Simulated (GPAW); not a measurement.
Computed O K edges (GPAW, LDA, excited-electron core hole (neutral cell), supercells with 5.6 to 7.0 Å between holes, Gaussian full width 0.9 eV up to 4 eV, rising linearly to 3.5 eV at 25 eV, without spin-orbit coupling) of these absorbers are given in random order:
A. Ti6O (P-31m): 6 Ti at 2.08 Å (octahedral, site symmetry -3m)
B. LiMnO2 (C2/m): 2 Mn at 1.92 Å, 2 Li at 2.09 Å, 1 Li at 2.26 Å and 1 Mn at 2.33 Å (distorted octahedral, site symmetry m)
C. BaBiO3 (R32): 2 Bi at 2.22 Å (linear, site symmetry 2)

Energy from 523.7 eV of photon energy (total-energy differences, less 8.8 eV, the free-atom term for the hole's spin; none where the hole was spin-polarised); mean of 1 over the first 20 eV. In the free atom LDA prices this hole about 4 eV below PBE, which is itself good to a few eV.

```tsv
E (eV)	spectrum 1	spectrum 2	spectrum 3
-2.0	0.00	0.00	0.00
-1.0	0.00	0.00	0.00
0.0	0.00	0.20	0.00
1.0	0.00	0.27	0.06
2.0	0.00	0.27	1.56
3.0	0.02	1.83	0.79
4.0	0.66	2.66	0.84
5.0	2.92	2.22	0.11
6.0	2.10	1.49	0.22
7.0	2.07	1.44	0.87
8.0	0.96	1.03	1.72
9.0	0.73	0.74	1.84
10.0	0.50	1.07	2.09
11.0	0.32	0.86	2.32
12.0	0.45	0.53	2.01
13.0	0.94	0.62	1.32
14.0	1.31	0.89	0.87
15.0	0.93	0.90	0.63
16.0	0.65	0.70	0.57
17.0	0.67	0.59	0.50
18.0	0.77	0.61	0.45
19.0	0.84	0.72	0.49
20.0	0.86	0.82	0.48
21.0	0.83	0.91	0.42
22.0	0.77	1.04	0.38
23.0	0.69	1.17	0.43
24.0	0.71	1.32	0.52
25.0	0.81	1.48	0.60
26.0	0.89	1.53	0.66
27.0	0.91	1.39	0.77
28.0	0.88	1.15	0.96
29.0	0.82	0.94	1.18
30.0	0.76	0.88	1.32
31.0	0.72	0.95	1.32
32.0	0.73	1.07	1.22
```

Which spectrum belongs to which crystal?

Spectrum 1 is A (rising edge 527.7 eV, maxima 1.7 eV (3.25) and 3.3 eV (2.14) above its zero). Spectrum 2 is C (rising edge 526.2 eV, maxima 0.6 eV (0.42), 3.6 eV (2.77) and 7.2 eV (1.45) above its zero). Spectrum 3 is B (rising edge 525.3 eV, maxima 0.6 eV (1.85) and 9.5 eV (2.33) above its zero). After the best relative shift (up to 4 eV allowed) the most alike pair, BaBiO3 (R32) and Ti6O (P-31m), differs by 32 % r.m.s., the least alike, LiMnO2 (C2/m) and Ti6O (P-31m), by 70 %. Between 0 and 20 eV on the axis shown, these two part most near 5.2 eV, where Ti6O (P-31m) is higher by 3.1. The rising edges span 2.4 eV, lowest for LiMnO2 (C2/m).

The hole lies in one spin channel, while the script sums the empty states of both and takes the lower zero; where the two channels are split, this blurs and shifts the curve. The spins start ferromagnetically in a simple order, which needn't be the measured one; gap and edge can depend on it. Lifetime broadening is put in by hand, and intensities beyond about 20 eV depend on it. Meshes are coarse enough for small ripples in LiMnO2 (C2/m) and BaBiO3 (R32). An odd electron count makes a spin-paired run metallic (right for a metal, not for a magnetic or distorted insulator) in BaBiO3 (R32). No gap over 0.35 eV is found on the unit cell's mesh (right for a metal, a fault of the functional for a small-gap or correlated insulator) in Ti6O (P-31m), LiMnO2 (C2/m) and BaBiO3 (R32). Some cells keep the holes under 6.5 Å apart, so shapes are probably not fully converged. The structures are entries of the Crystallography Open Database and the Materials Project (computed), used as given.

Measured cost of this study's runs, whether or not they are used above (GPAW, cutoff 500 eV), on shared hosts:

| run | level | formula | atoms | k-mesh | spectrum's k-mesh | empty bands | core hole | hardware | wall time |
| --- | --- | --- | --- | --- | --- | --- | --- | --- | --- |
| SCF | LDA | BaBiO3 | 5 | 6×6×6 | – | – | – | 4 MPI ranks of Intel Xeon Platinum 8488C (Sapphire Rapids) | 23 s |
| SCF | LDA | BaBiO3 | 10 | 3×3×3 | – | – | – | 4 MPI ranks of Intel Xeon Platinum 8488C (Sapphire Rapids) | 22 s |
| core-level spectrum | LDA | BaBiO3 | 10 | 3×3×3 | 4×4×4 | 107 | XCH | 4 MPI ranks of Intel Xeon Platinum 8488C (Sapphire Rapids) | 1.8 min |
| SCF | LDA, spin-polarised | LiMnO2 | 4 | 10×10×5 | – | – | – | 4 MPI ranks of Intel Xeon 6975P-C (Granite Rapids) | 18 s |
| SCF | LDA, spin-polarised | LiMnO2 | 16 | 4×4×4 | – | – | – | 4 MPI ranks of Intel Xeon 6975P-C (Granite Rapids) | 60 s |
| core-level spectrum | LDA, spin-polarised | LiMnO2 | 16 | 4×4×4 | 5×4×5 | 110 | XCH | 4 MPI ranks of Intel Xeon 6975P-C (Granite Rapids) | 3 min |
| SCF | LDA | Ti6O | 7 | 6×6×5 | – | – | – | 8 MPI ranks of AMD EPYC 9B45 (Zen 5) | 26 s |
| SCF | LDA | Ti6O | 21 | 4×4×4 | – | – | – | 8 MPI ranks of AMD EPYC 9B45 (Zen 5) | 88 s |
| core-level spectrum | LDA | Ti6O | 21 | 4×4×4 | 5×5×5 | 285 | XCH | 8 MPI ranks of AMD EPYC 9B45 (Zen 5) | 5.4 min |

[Logs are printed without paths, hosts, clocks, repeated set-up lines and the standing remarks that a program may print on its own settings, such as how far it seeks lower states.]

[Hosts, paths, dates, database ids (printed as entryN), source tags and the programs' standing remarks are cut or masked in the printed files.]
